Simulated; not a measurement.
# hypothetical La2CoTe2S2: which magnetic order is lowest, part 2 of 3

A self-consistent run ends on one state, which hangs on the start. Several orders of hypothetical La2CoTe2S2 are therefore started and their energies compared.

Plane-wave spin-polarised DFT; first run at PBE with U = 4.55 eV on Co d; each input names its own settings.

So far: The structure; A first, coarse relaxation; Relaxation. The relaxed cell has a, b, c = 4.438, 6.178, 13.298 Å (conventional setting).

## (4) Start 1: ferro +

Level of this step: PBE with U = 4.55 eV on Co d; plane-wave spin-polarised DFT, collinear, default PAW files, self-consistent single point.

A self-consistent run from these starting moments shows which magnetic state they lead to.

All moments start parallel, the simplest order.

Contents of input.yaml:

```yaml
crystal:
  lattice:
    - [7.23381774, -2.21905476, 1.19540763]
    - [7.23381774, 2.21905476, 1.19540763]
    - [-3.4823324, 0.0, 5.10349952]
  atoms:
    - { symbol: La, position: [0.16273816, 0.16273816, 0.66274346] }
    - { symbol: La, position: [0.83726184, 0.83726184, 0.33725654] }
    - { symbol: Co, position: [0.0, 0.0, 0.0], spin: 3.0 }
    - { symbol: Te, position: [0.49999876, 0.49999876, 0.74402077] }
    - { symbol: Te, position: [0.50000124, 0.50000124, 0.25597923] }
    - { symbol: S, position: [0.7965081, 0.7965081, 0.79655485] }
    - { symbol: S, position: [0.2034919, 0.2034919, 0.20344515] }
magnetization:
  spin_polarized: true
kpoints:
  mp_grid: { grid: [6, 6, 6] }
hamiltonian:
  xc: pbe
  hubbard:
    sites: [{ species: Co, l: d, u_eff: 4.55 }]
    projectors: ortho-atomic
scf:
  occupations: { method: fermi_dirac, width: 0.1 }
checkpoint:
  write: ground.run
  compress: false
  write_wavefunctions: false
  write_every: 100000
```

The run is started by

```
dft run input.yaml --threads 4 --pin off --max-ram 8192MiB --backend cpu --events-out ev --progress --plain --runs-dir out
```

Numbers of over 12 decimals in the logs are rounded to 6 here.

Log:

```text
[...]
Crystal: 7 atoms, lattice volume = 182.320 Å³
Basis set: ecut = 420 eV, 3591 PW (Γ)
Bands: 52, of which v1, the nominal top of the filled ones, is band 42 counted from 1 (41 counted from 0)
Symmetry: 4 space group operations
[...]
k-points: 68 of 216
[...]
Starting moments: Σ|m| = 3 μB on 1 of 7 sites
[...]
SCF iter   1: F=—  HF=-33398.394913 eV  |F-HF|=—  |Δ(HF+E_count)|=         —  Δρ=1.13e-1 (↑4.98e-2 ↓1.13e-1)  dr2=7.95e1  dr2_m=2.86e0  M=3.968 μB ∫|m|=4.402 μB  β_m=1.00  ethr=3.10e-3  ⟨swp⟩=6.2  Hψ=54802  notcnv=0
[...]
SCF iter   7: F=—  HF=-33397.679155 eV  |F-HF|=—  |Δ(HF+E_count)|=   2.54e-1  Δρ=7.05e-3 (↑3.87e-3 ↓7.05e-3)  dr2=2.36e-2  dr2_m=4.68e-2  M=2.007 μB ∫|m|=2.226 μB  β_m=0.30  ethr=1.57e-4  ⟨swp⟩=2.4  Hψ=14481  notcnv=0
[...]
spin-set hold released at iteration 7 (site moments contracting): the magnetisation degrees of freedom join the quasi-Newton model from the next iteration; the mixer history was flushed
SCF iter   8: F=—  HF=-33397.843052 eV  |F-HF|=—  |Δ(HF+E_count)|=   1.64e-1  Δρ=5.52e-3 (↑3.57e-3 ↓5.52e-3)  dr2=1.41e-2  dr2_m=3.20e-2  M=2.003 μB ∫|m|=2.208 μB  β_m=0.64  ethr=2.84e-5  ⟨swp⟩=2.5  Hψ=12550  notcnv=0
[...]
SCF iter  25: F=-33398.078241 eV  HF=-33398.078241 eV  |F-HF|=1.87e-9  |Δ(HF+E_count)|=   6.68e-8  Δρ=6.08e-7 (↑3.83e-7 ↓6.08e-7)  dr2=2.56e-9  dr2_m=1.43e-10  M=1.963 μB ∫|m|=2.139 μB  ethr=2.21e-11  ⟨swp⟩=1.0  Hψ=24118  notcnv=0
SCF 1 converged in 25 iterations: F = -33398.078241 eV  dr2 = 2.56e-9
[...]
Bands: 61, of which v1, the nominal top of the filled ones, is band 42 counted from 1 (41 counted from 0)
Symmetry: 2 space group operations
k-points: 112 of 216
[...]
SCF iter   4: F=—  HF=-33398.078241 eV  |F-HF|=—  |Δ(HF+E_count)|=   2.90e-5  Δρ=1.39e-5 (↑1.39e-5 ↓1.33e-5)  dr2=1.16e-6  dr2_m=1.45e-9  M=1.963 μB ∫|m|=2.139 μB  ethr=3.20e-7  ⟨swp⟩=1.0  Hψ=28254  notcnv=0
an SCF along what the orbitals of the run's state read of its open shells (or to have them read: on a GPU, or by another smearing), with 2 of the crystal's symmetry operations given up (112 k-points in place of 68), reached no lower state that the run goes on to. This is no proof of a minimum
SCF converged after 25 iterations
an eigenvalue changed by more than its tolerance at an iteration that met the thresholds in force, so the SCF went on 2 times, its first undamped step at iteration 23: the last check found none over its tolerance
Magnetization: 1.9634 μB (42.4817 up, 40.5183 down)
Absolute magnetization: 2.1405 μB (∫|ρ↑−ρ↓|, with the PAW one-centre terms)
[...]
Per-site moments (μB) at R_I (Å): [(0.019331, 1.173175), (0.019331, 1.173175), (1.860951, 1.116255), (-0.010667, 1.124048), (-0.010667, 1.124048), (0.001826, 1.116255), (0.001826, 1.116255)]
Free energy (F): -33398.078241 eV
[...]
Internal energy: -33398.039927 eV  (E = F + TS)
E sigma→0 (E₀):  -33398.059084 eV
Entropy (-TS):   -0.038314 eV (-5.473 meV/atom)
Fermi energy:    10.756802 eV
[...]
Occupation matrices written to <dir>
```

Wall time 4 min (4 threads of Arm Neoverse V1, shared host); peak memory 6 GiB; 16 min of CPU time.

Site moment by atom:

```csv
atom,site moment (μB)
La1,0.02
La2,0.02
Co3,1.86
Te4,-0.01
Te5,-0.01
S6,0.00
S7,0.00
```

The run ends ferromagnetic, with moments up to 1.86 μB.

## (5) Order 2, typed as antiferro q=(0,1/2,1/2) +−

Wavevectors q are in fractions of the reciprocal vectors of the first cell as typed.

Now an order with opposed moments, at the same cutoff and smearing.

To compare like with like, the orbital state of the lowest run so far is carried over.

The cell is doubled to 14 atoms to hold this order.

Contents of input.yaml:

```yaml
crystal:
  lattice:
    - [7.23381774, -2.21905476, 1.19540763]
    - [14.46763548, 4.43810952, 2.39081526]
    - [3.75148534, 2.21905476, 6.29890715]
  atoms:
    - { symbol: La, position: [0.16273816, 0.74999735, 0.66274346] }
    - { symbol: La, position: [0.16273816, 0.24999735, 0.66274346] }
    - { symbol: La, position: [0.83726184, 0.25000265, 0.33725654] }
    - { symbol: La, position: [0.83726184, 0.75000265, 0.33725654] }
    - { symbol: Co, position: [0.0, 0.0, 0.0], spin: 3.0 }
    - { symbol: Co, position: [0.0, 0.5, 0.0], spin: -3.0 }
    - { symbol: Te, position: [0.49999876, 0.877988995, 0.74402077] }
    - { symbol: Te, position: [0.49999876, 0.377988995, 0.74402077] }
    - { symbol: Te, position: [0.50000124, 0.122011005, 0.25597923] }
    - { symbol: Te, position: [0.50000124, 0.622011005, 0.25597923] }
    - { symbol: S, position: [0.7965081, 0.999976625, 0.79655485] }
    - { symbol: S, position: [0.7965081, 0.499976625, 0.79655485] }
    - { symbol: S, position: [0.2034919, 2.3375e-05, 0.20344515] }
    - { symbol: S, position: [0.2034919, 0.500023375, 0.20344515] }
magnetization:
  spin_polarized: true
kpoints:
  mp_grid: { grid: [6, 3, 6] }
hamiltonian:
  xc: pbe
  hubbard:
    occupation_matrices:
      a2_more:
        matrix:
          - [0.9725, 0.0004, 0.0, -0.0059, 0.0]
          - [0.0004, 0.9838, 0.0, -0.0056, 0.0]
          - [0.0, 0.0, 0.9752, 0.0, -0.0063]
          - [-0.0059, -0.0056, 0.0, 0.97, 0.0]
          - [0.0, 0.0, -0.0063, 0.0, 0.9802]
      a2_less:
        matrix:
          - [0.9485, -0.0173, 0.0, 0.0016, 0.0]
          - [-0.0173, 0.379, 0.0, 0.4216, 0.0]
          - [0.0, 0.0, 0.3656, 0.0, -0.4146]
          - [0.0016, 0.4216, 0.0, 0.6278, 0.0]
          - [0.0, 0.0, -0.4146, 0.0, 0.6904]
    sites:
      - { site: 4, l: d, u_eff: 4.55, starting_ns: [{ spin: up, occupation_matrix: a2_more }, { spin: down, occupation_matrix: a2_less }] }
      - { site: 5, l: d, u_eff: 4.55, starting_ns: [{ spin: up, occupation_matrix: a2_less }, { spin: down, occupation_matrix: a2_more }] }
    projectors: ortho-atomic
scf:
  occupations: { method: fermi_dirac, width: 0.1 }
  lower_state_search: "off"
checkpoint:
  write: ground.run
  compress: false
  write_wavefunctions: false
  write_every: 100000
```

Log:

```text
basis.fft_grid_basis auto: the FFT boxes are laid along the combinations [[1, 0, -1], [-1, 1, -1], [0, 0, 1]] of the cell's own vectors, 7.607, 7.607 and 7.660 Å long. The dense box has 54×54×54 points. Along the cell's own vectors, as sized, it would have 54×108×54, 2.00 times as many. basis.fft_grid_basis: typed keeps the cell's own vectors: state it where this run's energies or levels are differenced outside the engine with another run's, or held beside a run that keeps those vectors.
[...]
Crystal: 14 atoms, lattice volume = 364.640 Å³
Basis set: ecut = 420 eV, 7153 PW (Γ), FFT grids on a1−a3, −a1+a2−a3, a3
Bands: 104, of which v1, the nominal top of the filled ones, is band 83 counted from 1 (82 counted from 0)
Symmetry: 2 space group operations
[...]
k-points: 56 of 108
[...]
Starting moments: Σ|m| = 6 μB on 2 of 14 sites
Starting magnetic order: antiferromagnet; a translation exchanges its spin sublattices: spin-degenerate at every k-point
[...]
SCF iter   1: F=—  HF=-66797.883025 eV  |F-HF|=—  |Δ(HF+E_count)|=         —  Δρ=3.94e-2 (↑3.94e-2 ↓3.94e-2)  dr2=2.18e1  dr2_m=2.87e0  M=0.000 μB ∫|m|=4.305 μB  β_m=0.30  ethr=3.10e-3  ⟨swp⟩=6.1  Hψ=47262  notcnv=0
[...]
SCF iter  15: F=-66796.161969 eV  HF=-66796.161969 eV  |F-HF|=1.56e-8  |Δ(HF+E_count)|=   4.56e-7  Δρ=2.40e-6 (↑2.40e-6 ↓2.40e-6)  dr2=8.93e-8  dr2_m=3.35e-9  M=0.000 μB ∫|m|=4.195 μB  ethr=6.02e-11  ⟨swp⟩=2.3  Hψ=19713  notcnv=0
SCF 1 converged in 15 iterations: F = -66796.161969 eV  dr2 = 8.93e-8
[...]
SCF converged after 15 iterations
Magnetization: 0.0000 μB (83.0000 up, 83.0000 down)
Absolute magnetization: 4.2055 μB (∫|ρ↑−ρ↓|, with the PAW one-centre terms)
[...]
Per-site moments (μB) at R_I (Å): [(-1.2471737913317784e-6, 1.173175), (1.2471737912223519e-6, 1.173175), (-1.2471737914041436e-6, 1.173175), (1.2471737913749137e-6, 1.173175), (1.864807, 1.116255), (-1.864807, 1.116255), (2.423365513499509e-5, 1.124048), (-2.4233655135109407e-5, 1.124048), (2.4233655134793545e-5, 1.124048), (-2.4233655135186917e-5, 1.124048), (0.00191796, 1.116255), (-0.00191796, 1.116255), (0.00191796, 1.116255), (-0.00191796, 1.116255)]
Free energy (F): -66796.161969 eV
[...]
Internal energy: -66796.081482 eV  (E = F + TS)
E sigma→0 (E₀):  -66796.121726 eV
Entropy (-TS):   -0.080487 eV (-5.749 meV/atom)
Fermi energy:    10.734094 eV
[...]
--- Specified on-site occupations, and those of the state reported ---
  electrons in the specified blocks: 15.7860 specified, 15.7864 found
  site 5 (l=d) ↑: largest change of an orbital's occupation 0.0031; electrons 3.0113 specified, 3.0111 found; spectral distance 0.0040
  site 4 (l=d) ↓: largest change of an orbital's occupation 0.0031; electrons 3.0113 specified, 3.0111 found; spectral distance 0.0040
[...]
Occupation matrices written to <dir>
```

It took 87 s on 4 threads; peak memory 4.2 GiB.

Site moment by atom:

```csv
atom,site moment (μB)
La1,0.00
La2,0.00
La3,0.00
La4,0.00
Co5,1.86
Co6,-1.86
Te7,0.00
Te8,0.00
Te9,0.00
Te10,0.00
S11,0.00
S12,0.00
S13,0.00
S14,0.00
```

The run ends antiferromagnetic, with moments up to 1.86 μB, 0.392 meV an atom below the first run in free energy.

## (6) Run 3 (antiferro q=(0,1/2,0) +−)

A self-consistent run from these starting moments shows which magnetic state they lead to.

To compare like with like, the orbital state of the lowest run so far is carried over.

This order needs a doubled cell of 14 atoms.

This run holds the same structure in another cell (c 7.660 → 6.178 Å, α 47.6 → 113.8°, β 59.5 → 113.8°).

Contents of input.yaml:

```yaml
crystal:
  lattice:
    - [7.23381774, -2.21905476, 1.19540763]
    - [14.46763548, 4.43810952, 2.39081526]
    - [-3.4823324, 0.0, 5.10349952]
  atoms:
    - { symbol: La, position: [0.16273816, 0.08136908, 0.66274346] }
    - { symbol: La, position: [0.16273816, 0.58136908, 0.66274346] }
    - { symbol: La, position: [0.83726184, 0.41863092, 0.33725654] }
    - { symbol: La, position: [0.83726184, 0.91863092, 0.33725654] }
    - { symbol: Co, position: [0.0, 0.0, 0.0], spin: 3.0 }
    - { symbol: Co, position: [0.0, 0.5, 0.0], spin: -3.0 }
    - { symbol: Te, position: [0.49999876, 0.24999938, 0.74402077] }
    - { symbol: Te, position: [0.49999876, 0.74999938, 0.74402077] }
    - { symbol: Te, position: [0.50000124, 0.25000062, 0.25597923] }
    - { symbol: Te, position: [0.50000124, 0.75000062, 0.25597923] }
    - { symbol: S, position: [0.7965081, 0.39825405, 0.79655485] }
    - { symbol: S, position: [0.7965081, 0.89825405, 0.79655485] }
    - { symbol: S, position: [0.2034919, 0.10174595, 0.20344515] }
    - { symbol: S, position: [0.2034919, 0.60174595, 0.20344515] }
magnetization:
  spin_polarized: true
kpoints:
  mp_grid: { grid: [6, 3, 6] }
hamiltonian:
  xc: pbe
  hubbard:
    occupation_matrices:
      a2_more:
        matrix:
          - [0.9726, 0.0004, 0.0, -0.006, 0.0]
          - [0.0004, 0.9838, 0.0, -0.0055, 0.0]
          - [0.0, 0.0, 0.9755, 0.0, -0.0062]
          - [-0.006, -0.0055, 0.0, 0.9698, 0.0]
          - [0.0, 0.0, -0.0062, 0.0, 0.9803]
      a2_less:
        matrix:
          - [0.9473, -0.0183, -0.0002, 0.0011, -0.0001]
          - [-0.0183, 0.3775, -0.0001, 0.4208, -0.0001]
          - [-0.0002, -0.0001, 0.3677, -0.0002, -0.4131]
          - [0.0011, 0.4208, -0.0002, 0.6272, -0.0001]
          - [-0.0001, -0.0001, -0.4131, -0.0001, 0.6914]
    sites:
      - { site: 4, l: d, u_eff: 4.55, starting_ns: [{ spin: up, occupation_matrix: a2_more }, { spin: down, occupation_matrix: a2_less }] }
      - { site: 5, l: d, u_eff: 4.55, starting_ns: [{ spin: up, occupation_matrix: a2_less }, { spin: down, occupation_matrix: a2_more }] }
    projectors: ortho-atomic
scf:
  occupations: { method: fermi_dirac, width: 0.1 }
  lower_state_search: "off"
checkpoint:
  write: ground.run
  compress: false
  write_wavefunctions: false
  write_every: 100000
```

Log:

```text
[...]
Crystal: 14 atoms, lattice volume = 364.640 Å³
Basis set: ecut = 420 eV, 7133 PW (Γ)
Bands: 104, of which v1, the nominal top of the filled ones, is band 83 counted from 1 (82 counted from 0)
Symmetry: 2 space group operations
[...]
k-points: 56 of 108
[...]
Starting moments: Σ|m| = 6 μB on 2 of 14 sites
[...]
Free energy (F): -66796.184377 eV
[...]
Internal energy: -66796.108581 eV  (E = F + TS)
E sigma→0 (E₀):  -66796.146479 eV
Entropy (-TS):   -0.075797 eV (-5.414 meV/atom)
Fermi energy:    10.743686 eV
[...]
--- Specified on-site occupations, and those of the state reported ---
  electrons in the specified blocks: 15.7862 specified, 15.7912 found
[...]
Occupation matrices written to <dir>
[key lines of the parts left out:]
SCF converged after 15 iterations
Magnetization: 0.0000 μB (83.0000 up, 83.0000 down)
```

It took 90 s on 4 threads; peak memory 4.2 GiB.

Site moment by atom:

```csv
atom,site moment (μB)
La1,0.00
La2,0.00
La3,0.00
La4,0.00
Co5,1.86
Co6,-1.86
Te7,0.00
Te8,0.00
Te9,0.00
Te10,0.00
S11,0.00
S12,0.00
S13,0.00
S14,0.00
```

The run ends antiferromagnetic, with moments up to 1.86 μB, 1.99 meV an atom below the first run in free energy.

## (7) Start 4: antiferro q=(0,0,1/2) +−

To compare like with like, the orbital state of the lowest run so far is carried over.

The cell is doubled to 14 atoms to hold this order.

This run holds the same structure in another cell (b 15.321 → 7.660 Å, c 6.178 → 12.357 Å).

Contents of input.yaml:

```yaml
crystal:
  lattice:
    - [7.23381774, -2.21905476, 1.19540763]
    - [7.23381774, 2.21905476, 1.19540763]
    - [-6.9646648, 0.0, 10.20699904]
  atoms:
    - { symbol: La, position: [0.16273816, 0.16273816, 0.33137173] }
    - { symbol: La, position: [0.16273816, 0.16273816, 0.83137173] }
    - { symbol: La, position: [0.83726184, 0.83726184, 0.16862827] }
    - { symbol: La, position: [0.83726184, 0.83726184, 0.66862827] }
    - { symbol: Co, position: [0.0, 0.0, 0.0], spin: 3.0 }
    - { symbol: Co, position: [0.0, 0.0, 0.5], spin: -3.0 }
    - { symbol: Te, position: [0.49999876, 0.49999876, 0.372010385] }
    - { symbol: Te, position: [0.49999876, 0.49999876, 0.872010385] }
    - { symbol: Te, position: [0.50000124, 0.50000124, 0.127989615] }
    - { symbol: Te, position: [0.50000124, 0.50000124, 0.627989615] }
    - { symbol: S, position: [0.7965081, 0.7965081, 0.398277425] }
    - { symbol: S, position: [0.7965081, 0.7965081, 0.898277425] }
    - { symbol: S, position: [0.2034919, 0.2034919, 0.101722575] }
    - { symbol: S, position: [0.2034919, 0.2034919, 0.601722575] }
magnetization:
  spin_polarized: true
kpoints:
  mp_grid: { grid: [6, 6, 3] }
hamiltonian:
  xc: pbe
  hubbard:
    occupation_matrices:
      a2_more:
        matrix:
          - [0.9729, 0.0006, 0.0, -0.0058, 0.0]
          - [0.0006, 0.984, 0.0, -0.0053, 0.0]
          - [0.0, 0.0, 0.9749, 0.0, -0.0066]
          - [-0.0058, -0.0053, 0.0, 0.97, 0.0]
          - [0.0, 0.0, -0.0066, 0.0, 0.9801]
      a2_less:
        matrix:
          - [0.9467, -0.0188, -0.0001, 0.0005, 0.0]
          - [-0.0188, 0.3772, -0.0001, 0.4202, 0.0]
          - [-0.0001, -0.0001, 0.3707, -0.0001, -0.411]
          - [0.0005, 0.4202, -0.0001, 0.6265, 0.0]
          - [0.0, 0.0, -0.411, 0.0, 0.6928]
    sites:
      - { site: 4, l: d, u_eff: 4.55, starting_ns: [{ spin: up, occupation_matrix: a2_more }, { spin: down, occupation_matrix: a2_less }] }
      - { site: 5, l: d, u_eff: 4.55, starting_ns: [{ spin: up, occupation_matrix: a2_less }, { spin: down, occupation_matrix: a2_more }] }
    projectors: ortho-atomic
scf:
  occupations: { method: fermi_dirac, width: 0.1 }
  lower_state_search: "off"
checkpoint:
  write: ground.run
  compress: false
  write_wavefunctions: false
  write_every: 100000
```

Log:

```text
[...]
Free energy (F): -66796.182139 eV
[...]
Internal energy: -66796.109684 eV  (E = F + TS)
E sigma→0 (E₀):  -66796.145912 eV
Entropy (-TS):   -0.072454 eV (-5.175 meV/atom)
Fermi energy:    10.706463 eV
[...]
--- Specified on-site occupations, and those of the state reported ---
  electrons in the specified blocks: 15.7916 specified, 15.7955 found
[...]
Occupation matrices written to <dir>
[key lines of the parts left out:]
SCF converged after 15 iterations
Magnetization: 0.0000 μB (83.0000 up, 83.0000 down)
```

The job ended after 90 s (4 threads; peak memory 4.2 GiB).

The run ends antiferromagnetic, with moments up to 1.85 μB, 1.83 meV an atom below the first run in free energy.

[end of part 2 of 3]

[Logs and program files are shortened in this print: banners, set-up blocks, solver, clock and traceback lines can be left out without a mark of their own.]

[Logs are printed without paths, hosts, clocks, repeated set-up lines and the standing remarks that a program may print on its own settings, such as how far it seeks lower states.]

[Hosts, paths, dates, database ids (printed as entryN), source tags and the programs' standing remarks are cut or masked in the printed files.]

[Where a cell is said to come from a database of computed structures, the database is the Materials Project.]
